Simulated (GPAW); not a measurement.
# In K ELNES/XANES of InCl (Cmcm) from DFT, part 2 of 3

What does one-electron theory with a core hole give for the In K edge of InCl (Cmcm)?

GPAW 26.7.0; X-ray absorption from dipole matrix elements to empty bands, plane-wave PAW LDA.

So far. Step 2 (The field without a hole): The mesh shows a gap of 1.09 eV, so the hole is first treated in a charged cell, without the excited electron. Step 3 (Spectrum without a core hole, In atom 1): Main maxima below 29 eV (height): 3.6 eV (1.33) and 16.8 eV (0.91). A K edge sees empty p states on the absorber.

**5. Spectrum with FCH, In atom 1**

The holes are 7.9 Å apart. In GPAW the data set carries the hole's charge, so charge=0 means a charged cell and charge=-1 a neutral one. The excited electron is left out and a uniform background balances the charge. After the field has converged, empty bands are computed with the density fixed and the dipole matrix elements are summed.

File xas.py:

```python
import numpy as np
from ase import Atoms
from ase.parallel import parprint, paropen
from gpaw import GPAW, PW, FermiDirac, Mixer, MixerDif, setup_paths
from gpaw.test import gen
setup_paths.insert(0, '.')
gen('In', name='fch1s', xcname='LDA', corehole=(1, 0, 1), write_xml=True)
from gpaw.mpi import world
world.barrier()

atoms = Atoms('In8Cl8',
    cell=[[2.16343599, -6.10763665, 4.43369647],
     [2.16343599, 6.10763665, 4.43369647],
     [-8.65374395, 0, 0]],
    scaled_positions=[[0.23469874, 0.01530126, 0.8125],
     [0.73469874, 0.51530126, 0.0625],
     [0.23469874, 0.01530126, 0.3125],
     [0.73469874, 0.51530126, 0.5625],
     [0.26530126, 0.48469874, 0.9375],
     [0.76530126, 0.98469874, 0.1875],
     [0.26530126, 0.48469874, 0.4375],
     [0.76530126, 0.98469874, 0.6875],
     [0.0345731, 0.7154269, 0.9375],
     [0.5345731, 0.2154269, 0.1875],
     [0.0345731, 0.7154269, 0.4375],
     [0.5345731, 0.2154269, 0.6875],
     [0.4654269, 0.7845731, 0.8125],
     [0.9654269, 0.2845731, 0.0625],
     [0.4654269, 0.7845731, 0.3125],
     [0.9654269, 0.2845731, 0.5625]],
    pbc=True)
atoms.calc = calc = GPAW(legacy_gpaw=True, mode=PW(430), xc='LDA', setups={0: 'fch1s'},
    kpts={'size': (2, 2, 2), 'gamma': True}, occupations=FermiDirac(0.02),
    charge=0, mixer=Mixer(0.1, 5, 50), maxiter=150,
    convergence={'density': 0.0001}, txt='scf.txt')
energy = atoms.get_potential_energy() + calc.get_reference_energy()
ef = calc.get_fermi_level()
out = dict(energy=energy, fermi=ef, forces=atoms.get_forces().tolist())
parprint(f'all-electron energy {energy:.4f} eV, Fermi level {ef:.4f} eV')
ev = np.array([[calc.get_eigenvalues(k, s) for k in range(len(calc.get_ibz_k_points()))] for s in range(calc.get_number_of_spins())])
out['homo'], out['lumo'], out['counts'] = ev[ev < ef].max(), ev[ev > ef].min(), sorted(set((ev < ef).sum((0, 2)).tolist()))
out['filled'] = (ev[:, 0] < ef).sum(1).tolist()

from ase.units import Ha
from gpaw.xas import dipole_matrix_elements
nb = int(calc.get_number_of_electrons() / 2) + 281
top, nb = nb, nb + 8 + nb // 12
nscf = calc.fixed_density(kpts={'size': (2, 2, 2), 'gamma': True}, nbands=nb,
    convergence={'bands': top, 'eigenstates': 1e-5}, maxiter=60, txt='nscf.txt')
cell = atoms.cell.array
ops = [cell.T @ U.T @ np.linalg.inv(cell.T) for U in nscf.wfs.kd.symmetry.op_scc]
filled = [80]  # bands filled in the ground state, by spin
E = np.arange(-6, 34, 0.1)
fwhm = np.interp(E, [4, 25], [7.91, 7.91])
Y, X, zero, highest = 0, 0, 1e9, 1e9
for spin in range(nscf.get_number_of_spins()):
    wfs = nscf.wfs
    A = dipole_matrix_elements(wfs.setups[0])
    eps = np.zeros((wfs.kd.nibzkpts, nb))
    d = np.zeros((3, A.shape[1], wfs.kd.nibzkpts, nb), complex)
    for kpt in wfs.kpt_u:
        if kpt.s == spin and 0 in kpt.P_ani:
            eps[kpt.k] = kpt.eps_n * Ha
            d[:, :, kpt.k] = (kpt.weight * wfs.nspins / 2) ** 0.5 * np.inner(A, kpt.P_ani[0])
    world.sum(eps)
    world.sum(d)
    T = np.einsum('amkn,bmkn->abkn', d, d.conj()).real
    T = sum(np.einsum('ai,ijkn,bj->abkn', R, T, R) for R in ops) / len(ops)
    empty = np.ones_like(eps, bool) & (np.arange(nb) >= filled[spin])
    zero, highest = min(zero, eps[empty].min()), min(highest, eps[:, top - 1].min())
    lines = [(eps, T, empty)] if spin == 0 else lines + [(eps, T, empty)]
for eps, T, empty in lines:
    f = np.einsum('aakn->akn', T).reshape(3, -1)
    x = eps.ravel() - zero
    w = np.interp(x, E, fwhm) / 2.35482
    g = np.exp(-0.5 * ((E[:, None] - x) / w) ** 2) / (w * (2 * np.pi) ** 0.5)
    Y = Y + (f * empty.ravel()) @ g.T
    X = X + (f * ~empty.ravel()) @ g.T
out.update(E=E.round(2).tolist(), xas=Y.tolist(), xes=X.tolist(), zero=zero, valid=highest - zero, nk=len(eps), nb=nb)
for i in range(0, len(E), 10):
    parprint(f'{E[i]:7.2f}', *(f'{v:10.3e}' for v in Y[:, i]))
import json
with paropen('out.json', 'w') as f:
    json.dump(out, f)
```

Run with:

```sh
> OMP_NUM_THREADS=1 mpirun -n 4 gpaw python xas.py
```

Numbers of over 12 decimals in the logs are rounded to 6 here.

The program printed:

```text
Input parameters:
  convergence: {density: 0.0001}
  kpts: {gamma: True,
         size: (2, 2, 2)}
  maxiter: 150
  mixer: {backend: pulay,
          beta: 0.1,
          method: separate,
          nmaxold: 5,
          weight: 50}
  mode: {ecut: 430.0,
         name: pw}
  occupations: {fixmagmom: False,
                name: fermi-dirac,
                width: 0.02}
  setups: {0: fch1s}

Initialize ...

[... PAW data sets ...]

Reference energy: -1350825.973975  # eV

Spin-paired calculation

[... convergence settings ...]
Symmetries present (total): 1
  [... symmetry matrices ...]

8 k-points: 2 x 2 x 2 Monkhorst-Pack grid + [1/4,1/4,1/4]
8 k-points in the irreducible part of the Brillouin zone
       k-points in crystal coordinates                weights
   0:     0.00000000    0.00000000    0.00000000          1/8
   1:     0.00000000    0.00000000    0.50000000          1/8
   2:     0.00000000    0.50000000    0.00000000          1/8
   3:     0.00000000    0.50000000    0.50000000          1/8
   4:     0.50000000    0.00000000    0.00000000          1/8
   5:     0.50000000    0.00000000    0.50000000          1/8
   6:     0.50000000    0.50000000    0.00000000          1/8
   7:     0.50000000    0.50000000    0.50000000          1/8

Wave functions: Plane wave expansion
  Cutoff energy: 430.000 eV
  Number of coefficients (min, max): 9474, 9546
  Pulay-stress correction: 0.000000 eV/Ang^3 (de/decut=0.000000)
  Using FFTW library
  Wavefunction extrapolation:
    Improved wavefunction reuse through dual PAW basis

Occupation numbers: Fermi-Dirac:
  width: 0.0200  # eV

Eigensolver
   Davidson(niter=2)

Densities:
  Coarse grid: 40*40*42 grid
  Fine grid: 80*80*84 grid
  Total Charge: 1.000000

Density mixing:
  Method: separate
  Backend: pulay
  Linear mixing parameter: 0.1
  old densities: 5
  Width of damping distribution: 1.1
  Damping of long wavelength oscillations: 50

[... Hamiltonian set-up ...]
Number of atoms: 16
Number of atomic orbitals: 104
Number of bands in calculation: 100
Number of valence electrons: 160
Bands to converge: occupied

... initialized

Initializing position-dependent things.

Density initialized from atomic densities
Creating initial wave functions:
  100 bands from LCAO basis set

                     In         In

                Cl         Cl
             Cl        Cl
                    In        In
           In        In
                  Cl        Cl
              Cl         Cl

         In         In

Atomic positions and initial magnetic moments

Positions:
   0 In    -6.490308   -1.340000    1.108424    ( 0.0000,  0.0000,  0.0000)
   1 In     2.163436   -1.340000    5.542121    ( 0.0000,  0.0000,  0.0000)
   2 In    -2.163436   -1.340000    1.108424    ( 0.0000,  0.0000,  0.0000)
   3 In    -2.163436   -1.340000    5.542121    ( 0.0000,  0.0000,  0.0000)
   4 In    -6.490308    1.340000    3.325272    ( 0.0000,  0.0000,  0.0000)
   5 In     2.163436    1.340000    7.758969    ( 0.0000,  0.0000,  0.0000)
   6 In    -2.163436    1.340000    3.325272    ( 0.0000,  0.0000,  0.0000)
[...]
13 Cl     2.163436   -4.158408    5.542121    ( 0.0000,  0.0000,  0.0000)
  14 Cl     0.000000    1.949229    5.542121    ( 0.0000,  0.0000,  0.0000)
  15 Cl    -2.163436   -4.158408    5.542121    ( 0.0000,  0.0000,  0.0000)

Unit cell:
           periodic     x           y           z      points  spacing
  1. axis:    yes    2.163436   -6.107637    4.433696    40     0.1794
  2. axis:    yes    2.163436    6.107637    4.433696    40     0.1794
  3. axis:    yes   -8.653744    0.000000    0.000000    42     0.1852

  Lengths:   7.851200   7.851200   8.653744
  Angles:  105.995080 105.995080 102.141769

Effective grid spacing dv^(1/3) = 0.1911

iter:   1   -70.785495
iter:   2   -69.402262   -1.79  -1.32
iter:   3   -67.988486   -1.72  -1.43
iter:   4   -67.856466   -2.29  -1.68
iter:   5   -67.785886   -2.81  -1.81
iter:   6   -67.766894   -3.18  -2.15
iter:   7   -67.757941c  -4.04  -2.50
iter:   8   -67.757991c  -4.69  -2.87
iter:   9   -67.757368c  -4.83  -3.02
iter:  10   -67.757355c  -5.93  -3.25
iter:  11   -67.757340c  -5.84  -3.37
iter:  12   -67.757338c  -6.38  -3.71
iter:  13   -67.757336c  -7.18  -3.88
iter:  14   -67.757336c  -7.58c -4.07c

Converged after 14 iterations.

Dipole moment: (-1.157231, 0.119554, -0.532385) |e|*Ang

Energy contributions relative to reference atoms: (reference = -1350825.973975)

Kinetic:        +77.120746
Potential:      -98.736060
External:        +0.000000
XC:             -48.148223
Entropy (-ST):   -0.000000
Local:           +2.006201
SIC:             +0.000000
--------------------------
Free energy:    -67.757336
Extrapolated:   -67.757336

Showing only first 2 kpts
 Kpt  Band  Eigenvalues  Occupancy
  0    78      2.22267    2.00000
  0    79      2.31041    2.00000
  0    80      4.28262    0.00000
  0    81      4.33068    0.00000

  1    78      2.45209    2.00000
  1    79      2.64117    2.00000
  1    80      4.22381    0.00000
[...]
Fermi level: 3.58648

Gap: 1.120 eV
Transition (v -> c):
  (s=0, k=4, n=79, [0.50, 0.00, 0.00]) -> (s=0, k=4, n=80, [0.50, 0.00, 0.00])
No difference between direct/indirect transitions

Forces in eV/Ang:
  0 In    0.00001   -0.95756   -0.00000
  1 In   -0.04356   -0.17265    0.00196
  2 In    0.00001   -0.13140   -0.00001
  3 In    0.04354   -0.17266   -0.00195
  4 In   -0.09151    0.25640   -0.02469
  5 In   -0.08046    0.05698    0.06588
  6 In    0.08046    0.05698   -0.06588
[...]
13 Cl    0.08614   -0.06313    0.03762
 14 Cl   -0.00000   -0.07185    0.00000
 15 Cl   -0.08614   -0.06313   -0.03762
Scalar-relativistic atomic LDA calculation for In (Indium, Z=49)
Core hole in 1s state (1s occupation: 1.0)
750 radial gridpoints.
|------------------------------------------------|
|------------------------------------------------|
[... the atom generator's iteration count ...]

Energy contributions:
-------------------------
Kinetic:    +5011.498431
XC:          -139.186330
Potential:  -9717.082001
-------------------------
Total:      -4844.769900

state      eigenvalue         ekin         rmax
-----------------------------------------------
1s^1.0 : -1041.429737  1307.814509        0.019
2s^2.0 :  -158.894443   276.621694        0.107
2p^6.0 :  -144.457712   265.266805        0.085
3s^2.0 :   -30.906173    78.936934        0.310
3p^6.0 :   -25.920716    73.967952        0.302
3d^10.0:   -17.751812    67.653522        0.251
4s^2.0 :    -5.129466    21.303129        0.750
4p^6.0 :    -3.583045    18.210022        0.788
4d^10.0:    -1.255654    12.089910        0.885
5s^2.0 :    -0.660150     2.990870        1.992
5p^1.0 :    -0.387573     1.875673        2.413
-----------------------------------------------
(units: Bohr and Hartree)

Generating PAW setup
Kinetic energy of the core from tauc = 5003.343445099466
Cutoffs:
rc(s)=2.240
rc(p)=2.350
rc(d)=2.170
rc(vbar)=2.230
rc(comp)=2.150
rc(nct)=2.350

Kinetic energy of the core states: 4882.741918
Charge: 1.0
Core electrons: 35.0
Valence electrons: 13.0
Pseudo-core charge: 0.399899
Shape function alpha=2.163
Pseudo-electron charge 6.108974
state    eigenvalue         norm
--------------------------------
5s(2) :    -0.660150     1.151852
*s    :     0.339850
5p(1) :    -0.387573     1.028477
*p    :     0.612427
4d(10):    -1.255654     0.237689
*d    :    -0.255654
--------------------------------

Diagonalizing with gridspacing h=0.050

state   all-electron     PAW
-------------------------------
5s:      -0.660150    -0.661222
5p:      -0.387573    -0.389203
4d:      -1.255654    -1.256519
*f:                   -0.025681
-------------------------------
all-electron energy -1350893.7313 eV, Fermi level 3.5865 eV
[...]
31.00  1.705e-08  1.392e-08  1.657e-08
  32.00  1.665e-08  1.481e-08  1.652e-08
  33.00  1.619e-08  1.568e-08  1.635e-08
```

The job ended after 7.2 min (4 MPI ranks of Arm Neoverse V1, shared host; peak memory 0.74 GiB).

The In K spectrum, In atom 1, full core hole (charged cell) (energy from the lowest empty level; intensity scaled to a mean of 1 over the first 20 eV; polarised curves are means over the symmetry-equivalent atoms):

| E (eV) | isotropic | ε ∥ x | ε ∥ y | ε ∥ z |
| --- | --- | --- | --- | --- |
| -2.00 | 1.05 | 1.16 | 0.93 | 1.06 |
| -1.25 | 1.23 | 1.35 | 1.11 | 1.25 |
| -0.50 | 1.39 | 1.50 | 1.27 | 1.40 |
| 0.25 | 1.50 | 1.59 | 1.40 | 1.51 |
| 1.00 | 1.56 | 1.62 | 1.49 | 1.57 |
| 1.75 | 1.56 | 1.58 | 1.53 | 1.56 |
| 2.50 | 1.50 | 1.49 | 1.52 | 1.51 |
| 3.25 | 1.41 | 1.36 | 1.47 | 1.41 |
| 4.00 | 1.30 | 1.22 | 1.39 | 1.28 |
| 4.75 | 1.17 | 1.07 | 1.28 | 1.15 |
| 5.50 | 1.05 | 0.95 | 1.17 | 1.02 |
| 6.25 | 0.94 | 0.86 | 1.06 | 0.91 |
| 7.00 | 0.86 | 0.79 | 0.96 | 0.82 |
| 7.75 | 0.80 | 0.77 | 0.88 | 0.77 |
| 8.50 | 0.77 | 0.76 | 0.81 | 0.74 |
| 9.25 | 0.76 | 0.78 | 0.76 | 0.73 |
| 10.00 | 0.76 | 0.81 | 0.74 | 0.74 |
| 10.75 | 0.78 | 0.84 | 0.72 | 0.77 |
| 11.50 | 0.80 | 0.87 | 0.72 | 0.80 |
| 12.25 | 0.83 | 0.90 | 0.74 | 0.84 |
| 13.00 | 0.85 | 0.92 | 0.76 | 0.87 |
| 13.75 | 0.87 | 0.93 | 0.78 | 0.90 |
| 14.50 | 0.88 | 0.92 | 0.81 | 0.91 |
| 15.25 | 0.89 | 0.91 | 0.84 | 0.92 |
| 16.00 | 0.89 | 0.89 | 0.88 | 0.91 |
| 16.75 | 0.89 | 0.86 | 0.90 | 0.90 |
| 17.50 | 0.88 | 0.84 | 0.93 | 0.88 |
| 18.25 | 0.88 | 0.81 | 0.95 | 0.87 |
| 19.00 | 0.87 | 0.80 | 0.96 | 0.86 |
| 19.75 | 0.87 | 0.79 | 0.96 | 0.85 |
| 20.50 | 0.86 | 0.79 | 0.95 | 0.85 |
| 21.25 | 0.86 | 0.79 | 0.94 | 0.85 |
| 22.00 | 0.86 | 0.81 | 0.92 | 0.86 |
| 22.75 | 0.86 | 0.83 | 0.90 | 0.86 |
| 23.50 | 0.86 | 0.85 | 0.86 | 0.87 |
| 24.25 | 0.86 | 0.87 | 0.83 | 0.88 |
| 25.00 | 0.85 | 0.90 | 0.79 | 0.88 |
| 25.75 | 0.85 | 0.91 | 0.75 | 0.88 |
| 26.50 | 0.84 | 0.92 | 0.72 | 0.87 |
| 27.25 | 0.83 | 0.93 | 0.69 | 0.87 |
| 28.00 | 0.82 | 0.93 | 0.68 | 0.87 |
| 28.75 | 0.82 | 0.92 | 0.67 | 0.86 |
| 29.50 | 0.81 | 0.91 | 0.67 | 0.86 |
| 30.25 | 0.82 | 0.90 | 0.69 | 0.86 |
| 31.00 | 0.82 | 0.88 | 0.72 | 0.86 |
| 31.75 | 0.83 | 0.87 | 0.75 | 0.86 |

Main maxima below 29 eV (height): 1.4 eV (1.56) and 15.8 eV (0.89). 

**6. Spectrum with XCH, In atom 1**

The holes are 7.9 Å apart. In GPAW the data set carries the hole's charge, so charge=0 means a charged cell and charge=-1 a neutral one. The excited electron is kept in the cell, where it fills the lowest empty states and screens the hole. After the field has converged, empty bands are computed with the density fixed and the dipole matrix elements are summed.

Changed against the first core-hole run: core hole to XCH, with the smearing that suits a partly filled band.

Edit xas.py of step 5 so:

```diff
@@ -32,4 +32,4 @@
 atoms.calc = calc = GPAW(legacy_gpaw=True, mode=PW(430), xc='LDA', setups={0: 'fch1s'},
-    kpts={'size': (2, 2, 2), 'gamma': True}, occupations=FermiDirac(0.02),
-    charge=0, mixer=Mixer(0.1, 5, 50), maxiter=150,
+    kpts={'size': (2, 2, 2), 'gamma': True}, occupations=FermiDirac(0.04),
+    charge=-1, mixer=Mixer(0.1, 5, 50), maxiter=150,
     convergence={'density': 0.0001}, txt='scf.txt')
```

The program printed:

```text
Input parameters:
  charge: -1
  convergence: {density: 0.0001}
  kpts: {gamma: True,
         size: (2, 2, 2)}
  maxiter: 150
  mixer: {backend: pulay,
          beta: 0.1,
          method: separate,
          nmaxold: 5,
          weight: 50}
  mode: {ecut: 430.0,
         name: pw}
  occupations: {fixmagmom: False,
                name: fermi-dirac,
                width: 0.04}
  setups: {0: fch1s}

Initialize ...

[...]
*d    :    -0.255654
--------------------------------

Diagonalizing with gridspacing h=0.050

state   all-electron     PAW
-------------------------------
5s:      -0.660150    -0.661222
5p:      -0.387573    -0.389203
4d:      -1.255654    -1.256519
*f:                   -0.025681
-------------------------------
all-electron energy -1350889.4117 eV, Fermi level 4.4346 eV
[...]
32.00  1.670e-08  1.480e-08  1.651e-08
  33.00  1.624e-08  1.566e-08  1.632e-08
[key lines of the parts left out:]
Converged after 15 iterations.
Dipole moment: (-0.671861, -0.001366, -0.388061) |e|*Ang
Free energy:    -63.463304
Fermi level: 4.43462
```

Elapsed: 7.3 min, on 4 MPI ranks; peak memory 0.74 GiB; 29 min of CPU time.

| E (eV) | first run | this run |
| --- | --- | --- |
| -2.0 | 1.05 | 0.97 |
| -1.0 | 1.29 | 1.21 |
| 0.0 | 1.47 | 1.40 |
| 1.0 | 1.56 | 1.51 |
| 2.0 | 1.55 | 1.52 |
| 3.0 | 1.45 | 1.44 |
| 4.0 | 1.30 | 1.31 |
| 5.0 | 1.13 | 1.15 |
| 6.0 | 0.97 | 1.00 |
| 7.0 | 0.86 | 0.89 |
| 8.0 | 0.79 | 0.81 |
| 9.0 | 0.76 | 0.77 |
| 10.0 | 0.76 | 0.77 |
| 11.0 | 0.79 | 0.79 |
| 12.0 | 0.82 | 0.82 |
| 13.0 | 0.85 | 0.85 |
| 14.0 | 0.87 | 0.87 |
| 15.0 | 0.89 | 0.88 |
| 16.0 | 0.89 | 0.88 |
| 17.0 | 0.89 | 0.88 |
| 18.0 | 0.88 | 0.87 |
| 19.0 | 0.87 | 0.87 |
| 20.0 | 0.86 | 0.86 |
| 21.0 | 0.86 | 0.86 |
| 22.0 | 0.86 | 0.86 |
| 23.0 | 0.86 | 0.86 |
| 24.0 | 0.86 | 0.86 |
| 25.0 | 0.85 | 0.85 |
| 26.0 | 0.84 | 0.84 |
| 27.0 | 0.83 | 0.83 |
| 28.0 | 0.82 | 0.82 |
| 29.0 | 0.82 | 0.81 |
| 30.0 | 0.82 | 0.81 |
| 31.0 | 0.82 | 0.82 |
| 32.0 | 0.83 | 0.82 |

Against the first run the r.m.s. difference is 2 %. The highest intensity below 24 eV goes from 1.4 eV (1.56) to 1.6 eV (1.53).

The photon energy of the zero moves by +0.11 eV.

(Part 2 of 3 ends here.)

[Banner, clock and machine lines of the logs are left out without a mark of their own.]

[Logs are printed without paths, hosts, clocks, repeated set-up lines and the standing remarks that a program may print on its own settings, such as how far it seeks lower states.]

[Hosts, paths, dates, database ids (printed as entryN), source tags and the programs' standing remarks are cut or masked in the printed files.]

[Lists of maxima count a maximum above −3 eV only where it reaches 4 % of the highest in the window and stands out from its surroundings by 2 % of it (1.5 % where it reaches 55 %); shoulders and weaker maxima are passed over, and of the rest the first, up to two pre-edge ones and the few strongest are named.]
